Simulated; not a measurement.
# Charge state +2 of Mg_i (void) in AlN (P6_3mc)

Aim: the structure, spin and electronic states of Mg_i (void) in AlN (P6_3mc) with charge +2. The model is a cell of 72 host atoms with 1 Mg put in.

Method: plane-wave PAW DFT, r2SCAN; relaxation and single points of a defect supercell at fixed charge in a uniform background.

## Step 1: Set-up

The cell holds 73 atoms: 36 Al, 36 N and 1 Mg. Its edges and angles: a = 9.320 Å, b = 9.320 Å, c = 9.956 Å, α = 90.0°, β = 90.0°, γ = 120.0°. It derives from AlN (space group P6_3mc). Nearest the centre at fractional (0.667, 0.667, 0.345): Mg73 at 0.00 Å, Al65 at 2.03 Å, N67 at 2.03 Å, Al41 at 2.03 Å, N43 at 2.03 Å, N35 at 2.03 Å, Al33 at 2.03 Å, Al66 at 2.36 Å. The cell carries charge +2.

Coordinates:

```xyz
73
Lattice="9.3196 0.0000 0.0000 -4.6598 8.0710 0.0000 0.0000 0.0000 9.9565" Properties=species:S:1:pos:R:3 pbc="T T T"
Al    1.5533    0.8968    2.4852
Al    0.0000    1.7936    4.9743
N     1.5533    0.8968    4.3848
N     0.0000    1.7936    1.8957
Al    1.5533    0.8968    7.4634
Al    0.0000    1.7936    9.9525
N     1.5533    0.8968    9.3631
N     0.0000    1.7936    6.8739
Al    0.0000    3.5871    2.4852
Al   -1.5533    4.4839    4.9743
N     0.0000    3.5871    4.3848
N    -1.5533    4.4839    1.8957
Al    0.0000    3.5871    7.4634
Al   -1.5533    4.4839    9.9525
N     0.0000    3.5871    9.3631
N    -1.5533    4.4839    6.8739
Al   -1.5533    6.2774    2.4852
Al   -3.1065    7.1742    4.9743
N    -1.5533    6.2774    4.3848
N    -3.1065    7.1742    1.8957
Al   -1.5533    6.2774    7.4634
Al   -3.1065    7.1742    9.9525
N    -1.5533    6.2774    9.3631
N    -3.1065    7.1742    6.8739
Al    4.6598    0.8968    2.4852
Al    3.1065    1.7936    4.9743
N     4.6598    0.8968    4.3848
N     3.1065    1.7936    1.8957
Al    4.6598    0.8968    7.4634
Al    3.1065    1.7936    9.9525
N     4.6598    0.8968    9.3631
N     3.1065    1.7936    6.8739
Al    3.1065    3.5871    2.4852
Al    1.5533    4.4839    4.9743
N     3.1065    3.5871    4.3848
N     1.5533    4.4839    1.8957
Al    3.1065    3.5871    7.4634
Al    1.5533    4.4839    9.9525
N     3.1065    3.5871    9.3631
N     1.5533    4.4839    6.8739
Al    1.5533    6.2774    2.4852
Al    0.0000    7.1742    4.9743
N     1.5533    6.2774    4.3848
N     0.0000    7.1742    1.8957
Al    1.5533    6.2774    7.4634
Al    0.0000    7.1742    9.9525
N     1.5533    6.2774    9.3631
N     0.0000    7.1742    6.8739
Al    7.7663    0.8968    2.4852
Al    6.2130    1.7936    4.9743
N     7.7663    0.8968    4.3848
N     6.2130    1.7936    1.8957
Al    7.7663    0.8968    7.4634
Al    6.2130    1.7936    9.9525
N     7.7663    0.8968    9.3631
N     6.2130    1.7936    6.8739
Al    6.2130    3.5871    2.4852
Al    4.6598    4.4839    4.9743
N     6.2130    3.5871    4.3848
N     4.6598    4.4839    1.8957
Al    6.2130    3.5871    7.4634
Al    4.6598    4.4839    9.9525
N     6.2130    3.5871    9.3631
N     4.6598    4.4839    6.8739
Al    4.6598    6.2774    2.4852
Al    3.1065    7.1742    4.9743
N     4.6598    6.2774    4.3848
N     3.1065    7.1742    1.8957
Al    4.6598    6.2774    7.4634
Al    3.1065    7.1742    9.9525
N     4.6598    6.2774    9.3631
N     3.1065    7.1742    6.8739
Mg    3.1065    5.3807    3.4350
```

The host's dielectric constants go in as inputs: (4.49, 4.49, 4.72) for the electrons alone, (8.15, 8.15, 9.65) with the ions, computed on the host (DFPT, PBEsol, on the r2SCAN cell), and a cell off the functional's own equilibrium shifts the ionic part.

The cell's shortest repeat is 9.3 Å.

## Step 2: Relaxation, r2SCAN

Each atom starts 0.05 Å or so off its site in a random direction: a symmetric start keeps its symmetry, and would miss off-centre moves and Jahn–Teller distortions. Forces are taken at one point at (¼, ¼, ¼). The cell holds 2 electrons fewer than the neutral one, with a uniform background that keeps it neutral on the whole.

qp2.relax/input.yaml reads:

```yaml
crystal:
  lattice:
    - [9.31956554, 9.0e-08, 0.0]
    - [-4.65978284, 8.07098046, 0.0]
    - [0.0, 0.0, 9.95647772]
  atoms:
    - { symbol: Al, position: [0.22222222, 0.11111111, 0.24960167] }
    - { symbol: Al, position: [0.11111111, 0.22222222, 0.49960167] }
    - { symbol: "N", position: [0.22222222, 0.11111111, 0.44039833] }
    - { symbol: "N", position: [0.11111111, 0.22222222, 0.19039833] }
    - { symbol: Al, position: [0.22222222, 0.11111111, 0.74960167] }
    - { symbol: Al, position: [0.11111111, 0.22222222, 0.99960167] }
    - { symbol: "N", position: [0.22222222, 0.11111111, 0.94039833] }
    - { symbol: "N", position: [0.11111111, 0.22222222, 0.69039833] }
    - { symbol: Al, position: [0.22222222, 0.44444444, 0.24960167] }
    - { symbol: Al, position: [0.11111111, 0.55555556, 0.49960167] }
    - { symbol: "N", position: [0.22222222, 0.44444444, 0.44039833] }
    - { symbol: "N", position: [0.11111111, 0.55555556, 0.19039833] }
    - { symbol: Al, position: [0.22222222, 0.44444444, 0.74960167] }
    - { symbol: Al, position: [0.11111111, 0.55555556, 0.99960167] }
    - { symbol: "N", position: [0.22222222, 0.44444444, 0.94039833] }
    - { symbol: "N", position: [0.11111111, 0.55555556, 0.69039833] }
    - { symbol: Al, position: [0.22222222, 0.77777778, 0.24960167] }
    - { symbol: Al, position: [0.11111111, 0.88888889, 0.49960167] }
    - { symbol: "N", position: [0.22222222, 0.77777778, 0.44039833] }
    - { symbol: "N", position: [0.11111111, 0.88888889, 0.19039833] }
    - { symbol: Al, position: [0.22222222, 0.77777778, 0.74960167] }
    - { symbol: Al, position: [0.11111111, 0.88888889, 0.99960167] }
    - { symbol: "N", position: [0.22222222, 0.77777778, 0.94039833] }
    - { symbol: "N", position: [0.11111111, 0.88888889, 0.69039833] }
    - { symbol: Al, position: [0.55555556, 0.11111111, 0.24960167] }
    - { symbol: Al, position: [0.44444444, 0.22222222, 0.49960167] }
    - { symbol: "N", position: [0.55555556, 0.11111111, 0.44039833] }
    - { symbol: "N", position: [0.44444444, 0.22222222, 0.19039833] }
    - { symbol: Al, position: [0.55555556, 0.11111111, 0.74960167] }
    - { symbol: Al, position: [0.44444444, 0.22222222, 0.99960167] }
    - { symbol: "N", position: [0.55555556, 0.11111111, 0.94039833] }
    - { symbol: "N", position: [0.44444444, 0.22222222, 0.69039833] }
    - { symbol: Al, position: [0.55555556, 0.44444444, 0.24960167] }
    - { symbol: Al, position: [0.44444444, 0.55555556, 0.49960167] }
    - { symbol: "N", position: [0.55555556, 0.44444444, 0.44039833] }
    - { symbol: "N", position: [0.44444444, 0.55555556, 0.19039833] }
    - { symbol: Al, position: [0.55555556, 0.44444444, 0.74960167] }
    - { symbol: Al, position: [0.44444444, 0.55555556, 0.99960167] }
    - { symbol: "N", position: [0.55555556, 0.44444444, 0.94039833] }
    - { symbol: "N", position: [0.44444444, 0.55555556, 0.69039833] }
    - { symbol: Al, position: [0.55555556, 0.77777778, 0.24960167] }
    - { symbol: Al, position: [0.44444444, 0.88888889, 0.49960167] }
    - { symbol: "N", position: [0.55555556, 0.77777778, 0.44039833] }
    - { symbol: "N", position: [0.44444444, 0.88888889, 0.19039833] }
    - { symbol: Al, position: [0.55555556, 0.77777778, 0.74960167] }
    - { symbol: Al, position: [0.44444444, 0.88888889, 0.99960167] }
    - { symbol: "N", position: [0.55555556, 0.77777778, 0.94039833] }
    - { symbol: "N", position: [0.44444444, 0.88888889, 0.69039833] }
    - { symbol: Al, position: [0.88888889, 0.11111111, 0.24960167] }
    - { symbol: Al, position: [0.77777778, 0.22222222, 0.49960167] }
    - { symbol: "N", position: [0.88888889, 0.11111111, 0.44039833] }
    - { symbol: "N", position: [0.77777778, 0.22222222, 0.19039833] }
    - { symbol: Al, position: [0.88888889, 0.11111111, 0.74960167] }
    - { symbol: Al, position: [0.77777778, 0.22222222, 0.99960167] }
    - { symbol: "N", position: [0.88888889, 0.11111111, 0.94039833] }
    - { symbol: "N", position: [0.77777778, 0.22222222, 0.69039833] }
    - { symbol: Al, position: [0.88888889, 0.44444444, 0.24960167] }
    - { symbol: Al, position: [0.77777778, 0.55555556, 0.49960167] }
    - { symbol: "N", position: [0.88888889, 0.44444444, 0.44039833] }
    - { symbol: "N", position: [0.77777778, 0.55555556, 0.19039833] }
    - { symbol: Al, position: [0.88888889, 0.44444444, 0.74960167] }
    - { symbol: Al, position: [0.77777778, 0.55555556, 0.99960167] }
    - { symbol: "N", position: [0.88888889, 0.44444444, 0.94039833] }
    - { symbol: "N", position: [0.77777778, 0.55555556, 0.69039833] }
    - { symbol: Al, position: [0.88888889, 0.77777778, 0.24960167] }
    - { symbol: Al, position: [0.77777778, 0.88888889, 0.49960167] }
    - { symbol: "N", position: [0.88888889, 0.77777778, 0.44039833] }
    - { symbol: "N", position: [0.77777778, 0.88888889, 0.19039833] }
    - { symbol: Al, position: [0.88888889, 0.77777778, 0.74960167] }
    - { symbol: Al, position: [0.77777778, 0.88888889, 0.99960167] }
    - { symbol: "N", position: [0.88888889, 0.77777778, 0.94039833] }
    - { symbol: "N", position: [0.77777778, 0.88888889, 0.69039833] }
    - { symbol: Mg, position: [0.666667, 0.666667, 0.345] }
  host:
    repeats: [3, 3, 2]
    atoms:
      - { symbol: Al, position: [0.66666667, 0.33333333, 0.49920333] }
      - { symbol: Al, position: [0.33333333, 0.66666667, 0.99920333] }
      - { symbol: "N", position: [0.66666667, 0.33333333, 0.88079667] }
      - { symbol: "N", position: [0.33333333, 0.66666667, 0.38079667] }
total_charge: 2
basis:
  ecutwfc: 500
  xc_grid: 2
hamiltonian:
  xc: r2scan
  pseudopotentials: { kind: paw, paw: { folder: soft_1 } }
kpoints:
  mp_grid: { grid: [1, 1, 1], shift: [0.25, 0.25, 0.25] }
scf:
  occupations: { method: fixed }
  max_iter: 80
output:
  forces: true
  charged_corrections:
    epsilon: [4.49, 4.49, 4.72]
    static_epsilon: [8.15, 8.15, 9.65]
    defect_position: [0.666667, 0.666667, 0.345]
relax:
  f_tol: 0.02
  max_steps: 80
  random_displacement: { amplitude: 0.05, seed: 3212 }
checkpoint:
  write: "../qp2.relax.run"
  compress: false
  write_wavefunctions: true
  write_every: 100000
```

Run with:

```sh
> dft run input.yaml --threads 4 --pin off --max-ram 7536MiB --backend cpu --events-out ev --progress --plain --runs-dir out
```

Numbers of over 12 decimals in the logs are rounded to 6 here.

The program printed:

```text
[... repeated set-up lines and file paths are left out, and long positions are rounded to six places ...]
Engine: dft, aarch64-unknown-linux-gnu
Pseudopotentials: kind: paw
Pseudopotential: Al, paw, valence charge 3, recommended cutoff 500 eV (meta_gga), soft_1/Al.paw
Pseudopotential: N, paw, valence charge 5, recommended cutoff 500 eV (meta_gga), soft_1/N.paw
Pseudopotential: Mg, paw, valence charge 10, recommended cutoff 500 eV (meta_gga), soft_1/Mg.paw
Functional definition: r2SCAN
  parameter k0 = 0.174
  parameter k1 = 0.065
  parameter a1 = 4.9479
  exchange = r2scan_x(k0 = k0, k1 = k1, a1 = a1)
  correlation = r2scan_c
Crystal: 73 atoms, lattice volume = 748.907 Å³
Basis set: ecut = 500 eV, 18913 PW (Γ), exchange–correlation on 144×144×150 points (8 copies of the dense FFT grid, shifted against one another)
Bands: 221, of which v1, the nominal top of the filled ones, is band 148 counted from 1 (147 counted from 0)
Symmetry: 1 space group operations
k-points: 1
Non-local potential: Al, projectors of the file, l = 0: 2, l = 1: 2, l = 2: 1
Non-local potential: N, projectors of the file, l = 0: 2, l = 1: 2, l = 2: 1
Non-local potential: Mg, projectors of the file, l = 0: 3, l = 1: 2, l = 2: 1
PAW form: soft (Blöchl's): semilocal exchange-correlation on the pseudo side does not see the compensation charge
PAW frozen core: Al, regenerated for the run's functional (the file was generated under x = pbe(κ = 0.804, μ = 0.219515), c = pbe(β = 0.066725))
PAW frozen core: N, regenerated for the run's functional (the file was generated under x = pbe(κ = 0.804, μ = 0.219515), c = pbe(β = 0.066725))
PAW frozen core: Mg, regenerated for the run's functional (the file was generated under x = pbe(κ = 0.804, μ = 0.219515), c = pbe(β = 0.066725))
PAW one-centre angular grid: Al, 302 points (default); XC on 160 Gauss nodes
PAW one-centre angular grid: N, 302 points (default); XC on 160 Gauss nodes
PAW one-centre angular grid: Mg, 302 points (default); XC on 224 Gauss nodes
Initial density: superposition of atomic densities (chi_scale 0.1, normalization cell, long waves kept (reshape's long-wave potential 0.38 eV rms))
Initial wavefunctions: pseudopotential atomic-orbital guess
Functional: x = r2scan, c = r2scan; τ floored in thin density (d = 2e-4 eV/Å³)
SCF iter   1: F=—  HF=-35403.232924 eV  |F-HF|=—  |Δ(HF+E_count)|=         —  Δρ=1.39e-1  dr2=1.80e2  dr2_τ=1.98e1  ethr=3.10e-3  ⟨swp⟩=5.0  Hψ=717  notcnv=0  defer=70
preconditioner: auto → Resta (q_TF=auto, 2.337 Å⁻¹)  ε∞=3.3  [insulator: Δε(μ)=4.382 eV  Ē_g=15.230 eV  n_scr=162 (ndim 8)  ℏωp=23.0 eV  f_vac=0.000  ε∞_Penn≈3.3]
SCF iter   2: F=—  HF=-35357.608004 eV  |F-HF|=—  |Δ(HF+E_count)|=    4.56e1  Δρ=4.80e-2  dr2=1.36e1  dr2_τ=3.89e0  ethr=3.10e-3  ⟨swp⟩=4.0  Hψ=386  notcnv=0  defer=69
SCF iter   3: F=—  HF=-35361.069551 eV  |F-HF|=—  |Δ(HF+E_count)|=    3.46e0  Δρ=2.42e-2  dr2=3.00e0  dr2_τ=1.63e-1  ethr=3.10e-3  ⟨swp⟩=3.0  Hψ=268  notcnv=0  defer=69
SCF iter   4: F=—  HF=-35361.410354 eV  |F-HF|=—  |Δ(HF+E_count)|=   3.41e-1  Δρ=2.83e-3  dr2=4.11e-2  dr2_τ=7.99e-3  ethr=1.01e-3  ⟨swp⟩=3.0  Hψ=377  notcnv=0  defer=69
SCF iter   5: F=—  HF=-35361.415264 eV  |F-HF|=—  |Δ(HF+E_count)|=   4.91e-3  Δρ=1.02e-3  dr2=6.91e-3  dr2_τ=1.26e-3  ethr=1.39e-5  ⟨swp⟩=3.0  Hψ=301  notcnv=0  defer=71
SCF iter   6: F=—  HF=-35361.414057 eV  |F-HF|=—  |Δ(HF+E_count)|=   1.21e-3  Δρ=2.95e-4  dr2=5.52e-4  dr2_τ=6.41e-5  ethr=2.34e-6  ⟨swp⟩=2.0  Hψ=366  notcnv=0  defer=71
SCF iter   7: F=—  HF=-35361.414175 eV  |F-HF|=—  |Δ(HF+E_count)|=   1.19e-4  Δρ=6.27e-5  dr2=2.52e-5  dr2_τ=2.88e-6  ethr=1.87e-7  ⟨swp⟩=2.0  Hψ=262  notcnv=0  defer=71
SCF iter   8: F=-35361.414177 eV  HF=-35361.414179 eV  |F-HF|=2.38e-6  |Δ(HF+E_count)|=   3.55e-6  Δρ=2.40e-5  dr2=3.89e-6  dr2_τ=6.62e-7  ethr=3.38e-9  ⟨swp⟩=4.0  Hψ=611  notcnv=0
SCF 1 converged in 8 iterations: F = -35361.414177 eV  dr2 = 3.89e-6
  greatest PAW one-centre occupation: 1.000 electrons in one spin orbital (limit 2), on the Mg atom at site 72 (counted from 0), in its partial waves of l = 0
relax step   1: F+E_penalty+E_count = -35361.41417652 eV  Δ(F+E_penalty+E_count) = +0.000e0 eV  max|allowed force component| = 8.673e0 eV/Å  Δτ_max = 0.0000 Å  (8 SCF iters, dr2 threshold 1.00e-5 eV, accepted)
[... the SCF cycles and remarks between the steps are left out from here to the last step ...]
relax step   2: F+E_penalty+E_count = -35366.59643300 eV  Δ(F+E_penalty+E_count) = -5.182e0 eV  max|allowed force component| = 2.781e0 eV/Å  Δτ_max = 0.1952 Å  (6 SCF iters, dr2 threshold 1.00e-4 eV, accepted)
relax step   3: F+E_penalty+E_count = -35367.70417438 eV  Δ(F+E_penalty+E_count) = -1.108e0 eV  max|allowed force component| = 5.131e-1 eV/Å  Δτ_max = 0.1266 Å  (6 SCF iters, dr2 threshold 1.00e-4 eV, accepted)
relax step   4: F+E_penalty+E_count = -35367.74922109 eV  Δ(F+E_penalty+E_count) = -4.505e-2 eV  max|allowed force component| = 1.015e-1 eV/Å  Δτ_max = 0.0365 Å  (5 SCF iters, dr2 threshold 1.65e-5 eV, accepted)
relax step   5: F+E_penalty+E_count = -35367.74979414 eV  Δ(F+E_penalty+E_count) = -5.730e-4 eV  max|allowed force component| = 5.784e-2 eV/Å  Δτ_max = 0.0074 Å  (5 SCF iters, dr2 threshold 6.44e-7 eV, accepted)
SCF iter   1: F=—  HF=-35367.752600 eV  |F-HF|=—  |Δ(HF+E_count)|=         —  Δρ=4.01e-4  dr2=1.48e-3  dr2_τ=5.43e-3  ethr=5.45e-6  ⟨swp⟩=4.0  Hψ=409  notcnv=0  defer=71
SCF iter   2: F=—  HF=-35367.752154 eV  |F-HF|=—  |Δ(HF+E_count)|=   4.46e-4  Δρ=2.34e-4  dr2=4.80e-4  dr2_τ=5.72e-6  ethr=5.01e-7  ⟨swp⟩=2.0  Hψ=340  notcnv=0  defer=71
SCF iter   3: F=—  HF=-35367.752022 eV  |F-HF|=—  |Δ(HF+E_count)|=   1.32e-4  Δρ=4.40e-5  dr2=8.27e-6  dr2_τ=1.10e-6  ethr=1.62e-7  ⟨swp⟩=2.0  Hψ=281  notcnv=0  defer=67
SCF iter   4: F=—  HF=-35367.751502 eV  |F-HF|=—  |Δ(HF+E_count)|=   5.20e-4  Δρ=1.53e-5  dr2=1.48e-6  dr2_τ=2.23e-7  ethr=2.79e-9  ⟨swp⟩=2.0  Hψ=298  notcnv=0  defer=67
SCF iter   5: F=—  HF=-35367.751503 eV  |F-HF|=—  |Δ(HF+E_count)|=   2.39e-7  Δρ=4.76e-6  dr2=1.94e-7  dr2_τ=2.85e-8  ethr=5.00e-10  ⟨swp⟩=2.0  Hψ=298  notcnv=0  defer=67
SCF iter   6: F=-35367.751502 eV  HF=-35367.751502 eV  |F-HF|=3.03e-9  |Δ(HF+E_count)|=   4.14e-8  Δρ=7.76e-7  dr2=2.87e-9  dr2_τ=3.14e-10  ethr=3.38e-11  ⟨swp⟩=3.0  Hψ=521  notcnv=0
SCF 6 converged in 6 iterations: F = -35367.751502 eV  dr2 = 2.87e-9
relax step   6: F+E_penalty+E_count = -35367.75150246 eV  Δ(F+E_penalty+E_count) = -1.708e-3 eV  max|allowed force component| = 1.989e-2 eV/Å  Δτ_max = 0.0040 Å  (6 SCF iters, accepted)
NSCF: frozen V_eff on 1 k-points
the band table was solved once a step of the walk had ended and its energy, with any forces and stress, was formed, with the checks that follow a solve (1214 applications of the Hamiltonian). They found nothing against the state; [...]
iter 1 solved again at ethr=1.00e-12 eV; its pass at ethr=3.10e-3 eV (dr2=2.83e-9 eV) is discarded
SCF iter   1: F=—  HF=-35367.751502 eV  |F-HF|=—  |Δ(HF+E_count)|=         —  Δρ=7.77e-7  dr2=2.88e-9  dr2_τ=3.12e-10  ethr=1.00e-12  ⟨swp⟩=2.0  Hψ=750  notcnv=0
SCF iter   2: F=-35367.751502 eV  HF=-35367.751502 eV  |F-HF|=1.43e-9  |Δ(HF+E_count)|=   2.29e-9  Δρ=4.42e-7  dr2=9.05e-10  dr2_τ=5.88e-11  ethr=1.00e-12  ⟨swp⟩=2.0  Hψ=373  notcnv=0
SCF 7 converged in 2 iterations: F = -35367.751502 eV  dr2 = 9.05e-10
NSCF: frozen V_eff on 1 k-points
the band table was solved once a step of the walk had ended and its energy, with any forces and stress, was formed, with the checks that follow a solve (790 applications of the Hamiltonian). They found nothing against the state; [...]
SCF converged after 2 iterations
Free energy (F): -35367.751502 eV
Harris-Foulkes:  -35367.751502 eV  (|F-HF|=1.43e-9)
Internal energy: -35367.751502 eV  (E = F + TS)
E sigma→0 (E₀):  -35367.751502 eV
Fermi energy:    6.903615 eV
--- Per-component energies (eV) ---
  E_band       = 114.872712
  E_kinetic    = 5735.685466
  E_local      = -9722.196246  (includes V_loc(G=0)·N_el)
  E_nonlocal   = 1762.435765
  E_hartree    = 3656.212966
  E_xc         = -3479.883649
  E_vxc        = -4263.225110  (∫ρ·V_xc dr)
  E_paw        = -22080.058414  (= ΣΔE_a)
  E_vpaw       = -937.820397  (= ΣTr[D̂ρ^β])
  E_aug_tail   = 0.000348  (compensation charges beyond the density's cutoff)
  E_vtau       = 227.566911  (kinetic-family band-sum trace: ∫τ·v_τ [+ j·A + Jᵃ·Aᵃ] dr)
  E_ewald      = -11236.693306
  E_core_change = -3.254432  (= ΣΔE_core)
  E_smearing   = -0.000000  (= −TS)
  E_closure    = -0.000000  (closes the sum)
  E_deformation_potential = 35.131353  (in the stress; not in F)
  Σ components = -35367.751502   (vs F -35367.751502, Δ=0.00e0)
--- Forces (eV/Å), atoms counted from 1 ---
  atom   1  Al    -0.00410118     0.00323806    -0.00405500
  atom   2  Al    -0.00385347    -0.00019962     0.00184652
  [... 30 atoms left out ...]
  atom  33  Al    -0.00179589     0.00232026    -0.00542674
  [... 1 atom left out ...]
  atom  35  N     -0.00105410     0.00161278    -0.00527159
  [... 5 atoms left out ...]
  atom  41  Al    -0.00124308     0.00453998    -0.00585226
  [... 1 atom left out ...]
  atom  43  N      0.00223912     0.00059606    -0.00810759
  [... 16 atoms left out ...]
  atom  60  N      0.00182289    -0.00239843    -0.00312278
  [... 4 atoms left out ...]
  atom  65  Al    -0.00218278     0.00373942    -0.00520529
  atom  66  Al    -0.00200363     0.00583431     0.00298875
  atom  67  N      0.00128705     0.00250846    -0.00751616
  atom  68  N      0.00070437    -0.00788279    -0.00048047
  [... 4 atoms left out ...]
  atom  73  Mg    -0.00363841     0.00283300     0.01841617
  max |Σ_I F_I| component: 1.08e-1 eV/Å
--- Charged-cell corrections in eV (Makov–Payne, q = +2.000 e, ε = [8.150, 8.150, 9.650]) ---
  F (periodic)     = -35367.751502  (uncorrected; the corrections below are reported, never added to it)
  E_corr1          = +1.051110  (monopole, q²α_M/2ε̄L, of the cell on which ε is isotropic)
  F Makov-Payne    = -35366.700392  (F + E_corr1; no measured alignment; for a localised charge, not one spread in a band: unchecked)
  no potential alignment in this run, which stands beside a crystal: run the host's input off dft write-host-input, and read the two finished runs by dft place-levels (neither reads a slab, a wire or a sheet, whose cell leaves a vacuum)
--- Band table (eV) ---
  k-point 0: bands = ["-69.5490", "-34.6893", "-34.6867", "-34.6849", [... 213 left out ...] "18.0194", "18.0436", "18.1188", "18.3779"]
--- Relaxed structure (6 steps of the walk, 6 accepted, 0 SCFs on fresh bases) ---
  F+E_penalty+E_count = -35367.75150246 eV   max|allowed force component| = 1.989e-2 eV/Å
  atoms:
    - { symbol: Al, position: [0.222259, 0.112068, 0.250164] }
    - { symbol: Al, position: [0.111138, 0.223167, 0.501281] }
    [... 30 atoms left out ...]
    - { symbol: Al, position: [0.543565, 0.420910, 0.233202] }
    [... 1 atom left out ...]
    - { symbol: N, position: [0.557143, 0.448314, 0.437051] }
    [... 5 atoms left out ...]
    - { symbol: Al, position: [0.543799, 0.790503, 0.233155] }
    [... 1 atom left out ...]
    - { symbol: N, position: [0.557240, 0.777025, 0.436960] }
    [... 16 atoms left out ...]
    - { symbol: N, position: [0.775098, 0.559242, 0.194638] }
    [... 4 atoms left out ...]
    - { symbol: Al, position: [0.913408, 0.790749, 0.233232] }
    - { symbol: Al, position: [0.784236, 0.901757, 0.509939] }
    - { symbol: N, position: [0.885969, 0.777150, 0.437077] }
    - { symbol: N, position: [0.775054, 0.883212, 0.194606] }
    [... 4 atoms left out ...]
    - { symbol: Mg, position: [0.666878, 0.667406, 0.343705] }
```

It took 75 s on 4 threads of Arm Neoverse V2, shared host; peak memory 1.6 GiB.

(Continued in part 2 of 2.)

[Logs are printed without paths, hosts, clocks, repeated set-up lines and the standing remarks that a program may print on its own settings, such as how far it seeks lower states.]

[Hosts, paths, dates, database ids (printed as entryN), source tags and the programs' standing remarks are cut or masked in the printed files.]

[A defect's name tells the site on which it was built; relaxed atoms can leave that site.]

[For some hosts the program warned that the k-mesh of the response run may be too coarse for force constants and the static dielectric constant; such warnings are not shown here.]
